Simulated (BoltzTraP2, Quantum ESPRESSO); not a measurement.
# Carriers in AlP, part 2 of 5

Aim: where do the bands of AlP have their extrema, how heavy are electrons and holes, and what Seebeck coefficient follows?

Quantum ESPRESSO 7.5; DFT PBEsol, scalar-relativistic, plane waves, PseudoDojo norm-conserving pseudopotentials.

So far, gap on the ground-state mesh (eV): step 2 (a first look on a coarse mesh) 1.42.

The database entry behind the starting cell differs from later determinations by our own check (0.1 to 0.3 % short, probably kX units), so it need not match the best structure at ambient conditions.

### 3. Ground state

The self-consistent density of the unstrained cell, on which its band runs build.

The input, scf.in:

```
&CONTROL
  calculation = 'scf'
  prefix      = 'x'
  outdir      = './tmp'
  pseudo_dir  = './pseudo'
  tprnfor     = .true.
  tstress     = .true.
/
&SYSTEM
  ibrav       = 0
  nat         = 2
  ntyp        = 2
  ecutwfc     = 44.0
  occupations = 'fixed'
  nbnd        = 6
/
&ELECTRONS
  conv_thr         = 1.0d-12
  mixing_beta      = 0.7
  electron_maxstep = 100
/
ATOMIC_SPECIES
 Al     26.9815  Al.upf
 P      30.9738  P.upf
CELL_PARAMETERS angstrom
     0.000000000    2.725500000    2.725500000
     2.725500000    0.000000000    2.725500000
     2.725500000    2.725500000    0.000000000
ATOMIC_POSITIONS crystal
 Al     0.000000000   0.000000000   0.000000000
 P      0.750000000   0.750000000   0.750000000
K_POINTS automatic
 8 8 8 0 0 0
```

Command:

```bash
OMP_NUM_THREADS=1 mpirun -n 8 pw.x -nk 8 -in scf.in > scf.out
```

What it wrote:

```text
[banner, memory and clock lines left out]
Program PWSCF v.7.5

     Message from routine setup:
     using ibrav=0 with symmetry is DISCOURAGED, use correct ibrav instead

     G-vector sticks info

     bravais-lattice index     =            0
     lattice parameter (alat)  =       7.2838  a.u.
     unit-cell volume          =     273.2531 (a.u.)^3
     number of atoms/cell      =            2
     number of atomic types    =            2
     number of electrons       =         8.00
     number of Kohn-Sham states=            6
     kinetic-energy cutoff     =      44.0000  Ry
     charge density cutoff     =     176.0000  Ry
     scf convergence threshold =      1.0E-12
     mixing beta               =       0.7000
     number of iterations used =            8  plain     mixing
     Exchange-correlation= PBESOL
                           (   1   4  10   8   0   0   0)

     celldm(1)=   7.283834  celldm(2)=   0.000000  celldm(3)=   0.000000
     celldm(4)=   0.000000  celldm(5)=   0.000000  celldm(6)=   0.000000

     crystal axes: (cart. coord. in units of alat)
               a(1) = (   0.000000   0.707107   0.707107 )
               a(2) = (   0.707107   0.000000   0.707107 )
               a(3) = (   0.707107   0.707107   0.000000 )

     reciprocal axes: (cart. coord. in units 2 pi/alat)
               b(1) = ( -0.707107  0.707107  0.707107 )
               b(2) = (  0.707107 -0.707107  0.707107 )
               b(3) = (  0.707107  0.707107 -0.707107 )

     PseudoPot. # 1 for Al read from file:
     ./pseudo/Al.upf
     Pseudo is Norm-conserving + core correction, Zval =  3.0
     Using radial grid of 1876 points,  6 beta functions with:
                l(1) =   0
                l(2) =   0
                l(3) =   1
                l(4) =   1
                l(5) =   2
                l(6) =   2

     PseudoPot. # 2 for P  read from file:
     ./pseudo/P.upf
     Pseudo is Norm-conserving + core correction, Zval =  5.0
     Using radial grid of 1298 points,  6 beta functions with:
                l(1) =   0
                l(2) =   0
                l(3) =   1
                l(4) =   1
                l(5) =   2
                l(6) =   2

     atomic species   valence    mass     pseudopotential
     Al                3.00    26.98150     Al( 1.00)
     P                 5.00    30.97380     P ( 1.00)

     24 Sym. Ops. (no inversion) found

   Cartesian axes

     site n.     atom                  positions (alat units)
         1        Al     tau(   1) = (   0.0000000   0.0000000   0.0000000  )
         2        P      tau(   2) = (   1.0606602   1.0606602   1.0606602  )

     number of k points=    29
                       cart. coord. in units 2pi/alat
        k(    1) = (   0.0000000   0.0000000   0.0000000), wk =   0.0039062
        k(    2) = (   0.0883883   0.0883883  -0.0883883), wk =   0.0312500
        k(    3) = (   0.1767767   0.1767767  -0.1767767), wk =   0.0312500
        k(    4) = (   0.2651650   0.2651650  -0.2651650), wk =   0.0312500
        k(    5) = (  -0.3535534  -0.3535534   0.3535534), wk =   0.0156250
        k(    6) = (   0.1767767   0.0000000   0.0000000), wk =   0.0234375
        k(    7) = (   0.2651650   0.0883883  -0.0883883), wk =   0.0937500
        k(    8) = (   0.3535534   0.1767767  -0.1767767), wk =   0.0937500
        k(    9) = (  -0.2651650  -0.4419417   0.4419417), wk =   0.0937500
        k(   10) = (  -0.1767767  -0.3535534   0.3535534), wk =   0.0937500
        k(   11) = (  -0.0883883  -0.2651650   0.2651650), wk =   0.0937500
        k(   12) = (   0.0000000  -0.1767767   0.1767767), wk =   0.0468750
        k(   13) = (   0.3535534   0.0000000   0.0000000), wk =   0.0234375
        k(   14) = (   0.4419417   0.0883883  -0.0883883), wk =   0.0937500
        k(   15) = (  -0.1767767  -0.5303301   0.5303301), wk =   0.0937500
        k(   16) = (  -0.0883883  -0.4419417   0.4419417), wk =   0.0937500
[...]
k(   22) = (   0.3535534   0.1767767   0.0000000), wk =   0.0937500
        k(   23) = (  -0.2651650  -0.4419417   0.6187184), wk =   0.1875000
        k(   24) = (  -0.1767767  -0.3535534   0.5303301), wk =   0.0937500
        k(   25) = (  -0.1767767  -0.5303301   0.7071068), wk =   0.0937500
        k(   26) = (  -0.0883883  -0.4419417   0.6187184), wk =   0.1875000
        k(   27) = (   0.0000000  -0.3535534   0.5303301), wk =   0.0937500
        k(   28) = (  -0.7071068   0.1767767  -0.0000000), wk =   0.0468750
        k(   29) = (  -0.7071068   0.3535534   0.0000000), wk =   0.0234375

     Dense  grid:    10849 G-vectors     FFT dimensions: (  32,  32,  32)

     Initial potential from superposition of free atoms

     starting charge       7.9975, renormalised to       8.0000
     Starting wfcs are    8 randomized atomic wfcs

     per-process dynamical memory:    11.5 Mb

     Self-consistent Calculation

     iteration #  1     ecut=    44.00 Ry     beta= 0.70
     Davidson diagonalization with overlap
     ethr =  1.00E-02,  avg # of iterations =  3.9

     total energy              =     -18.54526430 Ry
     estimated scf accuracy    <       0.08621846 Ry

     iteration #  2     ecut=    44.00 Ry     beta= 0.70
     Davidson diagonalization with overlap
     ethr =  1.08E-03,  avg # of iterations =  2.0

     total energy              =     -18.56496941 Ry
     estimated scf accuracy    <       0.01100447 Ry

     iteration #  3     ecut=    44.00 Ry     beta= 0.70
     Davidson diagonalization with overlap
     ethr =  1.38E-04,  avg # of iterations =  3.5

     total energy              =     -18.56656679 Ry
     estimated scf accuracy    <       0.00043703 Ry

     iteration #  4     ecut=    44.00 Ry     beta= 0.70
     Davidson diagonalization with overlap
     ethr =  5.46E-06,  avg # of iterations =  5.1

     total energy              =     -18.56662741 Ry
     estimated scf accuracy    <       0.00006502 Ry

     iteration #  5     ecut=    44.00 Ry     beta= 0.70
     Davidson diagonalization with overlap
     ethr =  8.13E-07,  avg # of iterations =  3.4

     total energy              =     -18.56664608 Ry
     estimated scf accuracy    <       0.00002124 Ry

     iteration #  6     ecut=    44.00 Ry     beta= 0.70
     Davidson diagonalization with overlap
     ethr =  2.65E-07,  avg # of iterations =  2.6

     total energy              =     -18.56664905 Ry
     estimated scf accuracy    <       0.00000020 Ry

     iteration #  7     ecut=    44.00 Ry     beta= 0.70
     Davidson diagonalization with overlap
     ethr =  2.50E-09,  avg # of iterations =  4.1

     total energy              =     -18.56664924 Ry
     estimated scf accuracy    <       0.00000001 Ry

     iteration #  8     ecut=    44.00 Ry     beta= 0.70
     Davidson diagonalization with overlap
     ethr =  1.37E-10,  avg # of iterations =  2.5

     total energy              =     -18.56664924 Ry
     estimated scf accuracy    <          8.0E-09 Ry

     iteration #  9     ecut=    44.00 Ry     beta= 0.70
     Davidson diagonalization with overlap
     ethr =  1.00E-10,  avg # of iterations =  2.0

     total energy              =     -18.56664924 Ry
     estimated scf accuracy    <          3.2E-11 Ry

     iteration # 10     ecut=    44.00 Ry     beta= 0.70
     Davidson diagonalization with overlap
     ethr =  3.94E-13,  avg # of iterations =  4.6

     total energy              =     -18.56664924 Ry
     estimated scf accuracy    <          1.6E-11 Ry

     iteration # 11     ecut=    44.00 Ry     beta= 0.70
     Davidson diagonalization with overlap
     ethr =  1.95E-13,  avg # of iterations =  1.0

     total energy              =     -18.56664924 Ry
     estimated scf accuracy    <          4.3E-12 Ry

     iteration # 12     ecut=    44.00 Ry     beta= 0.70
     Davidson diagonalization with overlap
     ethr =  1.00E-13,  avg # of iterations =  1.0

     End of self-consistent calculation

          k = 0.0000 0.0000 0.0000 (  1363 PWs)   bands (ev):

    -6.5352   5.0248   5.0248   5.0248   8.2395   9.5299

          k = 0.0884 0.0884-0.0884 (  1357 PWs)   bands (ev):

    -6.3609   3.7787   4.8740   4.8740   8.6618   9.8160

          k = 0.1768 0.1768-0.1768 (  1351 PWs)   bands (ev):

    -5.8693   1.8058   4.5760   4.5760   8.2758  10.1145

          k = 0.2652 0.2652-0.2652 (  1350 PWs)   bands (ev):

    -5.2058   0.1435   4.3387   4.3387   7.8976   9.9116

          k =-0.3536-0.3536 0.3536 (  1350 PWs)   bands (ev):

    -4.8271  -0.5805   4.2528   4.2528   7.7618   9.7641

          k = 0.1768 0.0000 0.0000 (  1355 PWs)   bands (ev):

    -6.3024   3.8963   4.5422   4.5422   8.8996   9.3522

          k = 0.2652 0.0884-0.0884 (  1346 PWs)   bands (ev):

    -5.9142   2.3748   4.1685   4.2387   8.6749   9.7480

          k = 0.3536 0.1768-0.1768 (  1339 PWs)   bands (ev):

    -5.2918   0.6933   3.7885   3.9582   8.4511   9.8450

          k =-0.2652-0.4419 0.4419 (  1350 PWs)   bands (ev):

    -4.7593  -0.3640   3.4123   3.9778   8.3587   9.6333

          k =-0.1768-0.3536 0.3536 (  1359 PWs)   bands (ev):

    -4.8927  -0.1192   3.2586   4.2113   8.5316   9.7338

          k =-0.0884-0.2652 0.2652 (  1348 PWs)   bands (ev):

    -5.5168   1.2191   3.4070   4.5735   8.9054  10.0679

          k = 0.0000-0.1768 0.1768 (  1365 PWs)   bands (ev):

    -6.0793   2.8082   3.9921   4.8805   9.2214   9.6694

          k = 0.3536 0.0000 0.0000 (  1355 PWs)   bands (ev):

    -5.6405   2.1083   3.7126   3.7126   7.7869   9.0067

          k = 0.4419 0.0884-0.0884 (  1345 PWs)   bands (ev):

    -5.1134   1.0154   3.0942   3.4468   7.6689   8.9168

          k =-0.1768-0.5303 0.5303 (  1348 PWs)   bands (ev):

    -4.5617   0.0718   2.3095   3.4513   7.7008  10.2541

          k =-0.0884-0.4419 0.4419 (  1339 PWs)   bands (ev):

    -4.4739  -0.0346   1.8694   3.7214   8.0406  11.1035

          k = 0.0000-0.3536 0.3536 (  1340 PWs)   bands (ev):

[...]
k = 0.5303-0.0000 0.0000 (  1359 PWs)   bands (ev):

[...]
k =-0.0884-0.6187 0.6187 (  1343 PWs)   bands (ev):

[...]
k = 0.0000-0.5303 0.5303 (  1350 PWs)   bands (ev):

[...]
k =-0.7071 0.0000 0.0000 (  1362 PWs)   bands (ev):

[...]
k = 0.3536 0.1768 0.0000 (  1343 PWs)   bands (ev):

[...]
k =-0.2652-0.4419 0.6187 (  1346 PWs)   bands (ev):

[...]
k =-0.1768-0.3536 0.5303 (  1356 PWs)   bands (ev):

[...]
k =-0.1768-0.5303 0.7071 (  1339 PWs)   bands (ev):

    -4.6111   0.3806   2.4712   2.9927   7.9076   8.8500

          k =-0.0884-0.4419 0.6187 (  1347 PWs)   bands (ev):

    -4.2455   0.0301   1.7704   2.8204   8.3074  10.2003

          k = 0.0000-0.3536 0.5303 (  1342 PWs)   bands (ev):

    -4.3722   0.1656   1.6133   3.1529   8.7779  10.5674

          k =-0.7071 0.1768-0.0000 (  1350 PWs)   bands (ev):

    -4.1291  -0.1630   2.3223   2.4661   7.5536   8.5295

          k =-0.7071 0.3536 0.0000 (  1348 PWs)   bands (ev):

    -4.1026   0.0714   1.7819   2.1420   9.2417  10.9391

     highest occupied, lowest unoccupied level (ev):     5.0248    6.4504

!    total energy              =     -18.56664924 Ry
     estimated scf accuracy    <          5.8E-13 Ry

     The total energy is the sum of the following terms:
     one-electron contribution =       3.35286123 Ry
     hartree contribution      =       1.80948513 Ry
     xc contribution           =      -6.26028505 Ry
     ewald contribution        =     -17.46871055 Ry

     convergence has been achieved in  12 iterations

     Forces acting on atoms (cartesian axes, Ry/au):

     atom    1 type  1   force =     0.00000000    0.00000000   -0.00000000
     atom    2 type  2   force =     0.00000000   -0.00000000   -0.00000000

     Total force =     0.000000     Total SCF correction =     0.000000

     Computing stress (Cartesian axis) and pressure

          total   stress  (Ry/bohr**3)                   (kbar)     P=        8.74
   0.00005943  -0.00000000   0.00000000            8.74       -0.00        0.00
  -0.00000000   0.00005943   0.00000000           -0.00        8.74        0.00
   0.00000000  -0.00000000   0.00005943            0.00       -0.00        8.74

     XML data file, charge density, pseudopotentials, collected wavefunctions
```

Run time: 1.4 s. Hardware: 8 MPI ranks of Arm Neoverse V2, shared host; peak memory 0.08 GiB; 11 s of CPU time.

This step gave:

```yaml
free_energy: -252.6121 eV
energy_per_atom: -126.3061 eV
pressure: 0.874 GPa
gap_on_the_ground_state_mesh: 1.426 eV
```

At this level the gap is 1.43 eV on the k-mesh of the self-consistent run, which can miss the band edges.

### 4. Bands over the whole zone

A mesh of 20×20×20 points at fixed density shows where the extrema lie and feeds the interpolation.

The input, nscf.in:

```
&CONTROL
  verbosity = 'high'
  calculation = 'nscf'
  prefix      = 'x'
  outdir      = './tmp'
  pseudo_dir  = './pseudo'
/
&SYSTEM
  nbnd = 12
  ibrav       = 0
  nat         = 2
  ntyp        = 2
  ecutwfc     = 44.0
  occupations = 'fixed'
/
&ELECTRONS
  diago_full_acc = .true.
  diago_thr_init = 1.0d-9
  conv_thr         = 1.0d-12
  mixing_beta      = 0.7
  electron_maxstep = 100
/
ATOMIC_SPECIES
 Al     26.9815  Al.upf
 P      30.9738  P.upf
CELL_PARAMETERS angstrom
     0.000000000    2.725500000    2.725500000
     2.725500000    0.000000000    2.725500000
     2.725500000    2.725500000    0.000000000
ATOMIC_POSITIONS crystal
 Al     0.000000000   0.000000000   0.000000000
 P      0.750000000   0.750000000   0.750000000
K_POINTS automatic
 20 20 20 0 0 0
```

Command:

```bash
OMP_NUM_THREADS=1 mpirun -n 8 pw.x -nk 8 -in nscf.in > nscf.out
```

What it wrote:

```text
[banner, memory and clock lines left out]
Program PWSCF v.7.5

     Atomic positions and unit cell read from directory:
     ./tmp/x.save/

     Message from routine setup:
     using ibrav=0 with symmetry is DISCOURAGED, use correct ibrav instead

     G-vector sticks info

     bravais-lattice index     =            0
     lattice parameter (alat)  =       7.2838  a.u.
     unit-cell volume          =     273.2531 (a.u.)^3
     number of atoms/cell      =            2
     number of atomic types    =            2
     number of electrons       =         8.00
     number of Kohn-Sham states=           12
     kinetic-energy cutoff     =      44.0000  Ry
     charge density cutoff     =     176.0000  Ry
     Exchange-correlation= PBESOL
                           (   1   4  10   8   0   0   0)

     celldm(1)=   7.283834  celldm(2)=   0.000000  celldm(3)=   0.000000
     celldm(4)=   0.000000  celldm(5)=   0.000000  celldm(6)=   0.000000

     crystal axes: (cart. coord. in units of alat)
               a(1) = (   0.000000   0.707107   0.707107 )
               a(2) = (   0.707107   0.000000   0.707107 )
               a(3) = (   0.707107   0.707107   0.000000 )

     reciprocal axes: (cart. coord. in units 2 pi/alat)
               b(1) = ( -0.707107  0.707107  0.707107 )
               b(2) = (  0.707107 -0.707107  0.707107 )
               b(3) = (  0.707107  0.707107 -0.707107 )

     PseudoPot. # 1 for Al read from file:
     ./pseudo/Al.upf
     Pseudo is Norm-conserving + core correction, Zval =  3.0
     Using radial grid of 1876 points,  6 beta functions with:
                l(1) =   0
                l(2) =   0
                l(3) =   1
                l(4) =   1
                l(5) =   2
                l(6) =   2

     PseudoPot. # 2 for P  read from file:
     ./pseudo/P.upf
     Pseudo is Norm-conserving + core correction, Zval =  5.0
     Using radial grid of 1298 points,  6 beta functions with:
                l(1) =   0
                l(2) =   0
                l(3) =   1
                l(4) =   1
                l(5) =   2
                l(6) =   2

     atomic species   valence    mass     pseudopotential
     Al                3.00    26.98150     Al( 1.00)
     P                 5.00    30.97380     P ( 1.00)

     24 Sym. Ops. (no inversion) found

   Cartesian axes

     site n.     atom                  positions (alat units)
         1        Al     tau(   1) = (   0.0000000   0.0000000   0.0000000  )
         2        P      tau(   2) = (   1.0606602   1.0606602   1.0606602  )

   Crystallographic axes

     site n.     atom                  positions (cryst. coord.)
         1        Al     tau(   1) = (  0.0000000  0.0000000  0.0000000  )
         2        P      tau(   2) = (  0.7500000  0.7500000  0.7500000  )

     number of k points=   256
                       cart. coord. in units 2pi/alat
        k(    1) = (   0.0000000   0.0000000   0.0000000), wk =   0.0002500
        k(    2) = (   0.0353553   0.0353553  -0.0353553), wk =   0.0020000
        k(    3) = (   0.0707107   0.0707107  -0.0707107), wk =   0.0020000
        k(    4) = (   0.1060660   0.1060660  -0.1060660), wk =   0.0020000
        k(    5) = (   0.1414214   0.1414214  -0.1414214), wk =   0.0020000
        k(    6) = (   0.1767767   0.1767767  -0.1767767), wk =   0.0020000
        [...]

                       cryst. coord.
        k(    1) = (   0.0000000   0.0000000   0.0000000), wk =   0.0002500
        k(    2) = (  -0.0000000  -0.0000000   0.0500000), wk =   0.0020000
        k(    3) = (  -0.0000000  -0.0000000   0.1000000), wk =   0.0020000
        k(    4) = (   0.0000000   0.0000000   0.1500000), wk =   0.0020000
        k(    5) = (  -0.0000000  -0.0000000   0.2000000), wk =   0.0020000
        k(    6) = (   0.0000000   0.0000000   0.2500000), wk =   0.0020000
        [...]

     Dense  grid:    10849 G-vectors     FFT dimensions: (  32,  32,  32)

     Dynamical RAM for                 wfc:       0.25 MB

     Dynamical RAM for     wfc (w. buffer):       0.25 MB

     Dynamical RAM for           str. fact:       0.33 MB

     Dynamical RAM for           local pot:       0.00 MB

     Dynamical RAM for          nlocal pot:       0.74 MB

     Dynamical RAM for                qrad:       2.13 MB

     Dynamical RAM for          rho,v,vnew:       1.25 MB

     Dynamical RAM for           G-vectors:       0.70 MB

     Dynamical RAM for          h,s,v(r/c):       0.03 MB

     Dynamical RAM for          <psi|beta>:       0.01 MB

     Dynamical RAM for                 psi:       0.49 MB

     Dynamical RAM for                hpsi:       0.49 MB

     Dynamical RAM for      wfcinit/wfcrot:       0.50 MB

     The potential is recalculated from file :
     ./tmp/x.save/charge-density

     Starting wfcs are    8 randomized atomic wfcs +    4 random wfcs

     Band Structure Calculation
     Davidson diagonalization with overlap

     Computing kpt #:     1  of    32 on this pool

     Computing kpt #:     2  of    32 on this pool

     Computing kpt #:     3  of    32 on this pool

     Computing kpt #:     4  of    32 on this pool

     Computing kpt #:     5  of    32 on this pool

     Computing kpt #:     6  of    32 on this pool

     Computing kpt #:     7  of    32 on this pool

     Computing kpt #:     8  of    32 on this pool

     Computing kpt #:     9  of    32 on this pool

     Computing kpt #:    10  of    32 on this pool

     Computing kpt #:    11  of    32 on this pool

     Computing kpt #:    12  of    32 on this pool

     Computing kpt #:    13  of    32 on this pool

     Computing kpt #:    14  of    32 on this pool

     Computing kpt #:    15  of    32 on this pool

     Computing kpt #:    16  of    32 on this pool

[...]
Computing kpt #:    25  of    32 on this pool

     Computing kpt #:    26  of    32 on this pool

     Computing kpt #:    27  of    32 on this pool

     Computing kpt #:    28  of    32 on this pool

     Computing kpt #:    29  of    32 on this pool

     Computing kpt #:    30  of    32 on this pool

     Computing kpt #:    31  of    32 on this pool

     Computing kpt #:    32  of    32 on this pool

     ethr =  1.00E-09,  avg # of iterations = 42.5

     End of band structure calculation

          k = 0.0000 0.0000 0.0000 (  1363 PWs)   bands (ev):

    -6.5352   5.0248   5.0248   5.0248   8.2395   9.5299   9.5299   9.5299
    13.8058  13.8058  15.1546  17.1555

          k = 0.0354 0.0354-0.0354 (  1363 PWs)   bands (ev):

    -6.5070   4.7663   4.9981   4.9981   8.4131   9.5592   9.5826   9.5826
    13.6886  13.6886  15.2948  17.0153

          k = 0.0707 0.0707-0.0707 (  1357 PWs)   bands (ev):

    -6.4231   4.1501   4.9242   4.9242   8.6448   9.7248   9.7248   9.7957
    13.4302  13.4302  15.6439  16.7400

          k = 0.1061 0.1061-0.1061 (  1354 PWs)   bands (ev):

    -6.2856   3.3882   4.8180   4.8180   8.6221   9.9084   9.9084  10.3810
    13.1934  13.1934  15.7847  16.8492

     [... levels at further points cut ...]
          k =-0.7071 0.3536 0.0000 (  1348 PWs)   bands (ev):

    -4.1026   0.0714   1.7819   2.1420   9.2417  10.9389  11.0691  11.3210
    16.2384  16.9307  18.2607  19.2055

     highest occupied, lowest unoccupied level (ev):     5.0248    6.4504

     XML data file, pseudopotentials, collected wavefunctions
```

The job ended after 5.5 s (8 MPI ranks; peak memory 0.08 GiB).

This step gave:

```yaml
gap_on_the_band_mesh: 1.426 eV
```

(Continued in part 3 of 5.)

[Launcher and loader lines and one remark on files are left out of these logs.]

[Logs are printed without paths, hosts, clocks, repeated set-up lines and the standing remarks that a program may print on its own settings, such as how far it seeks lower states.]

[Hosts, paths, dates, database ids (printed as entryN), source tags and the programs' standing remarks are cut or masked in the printed files.]
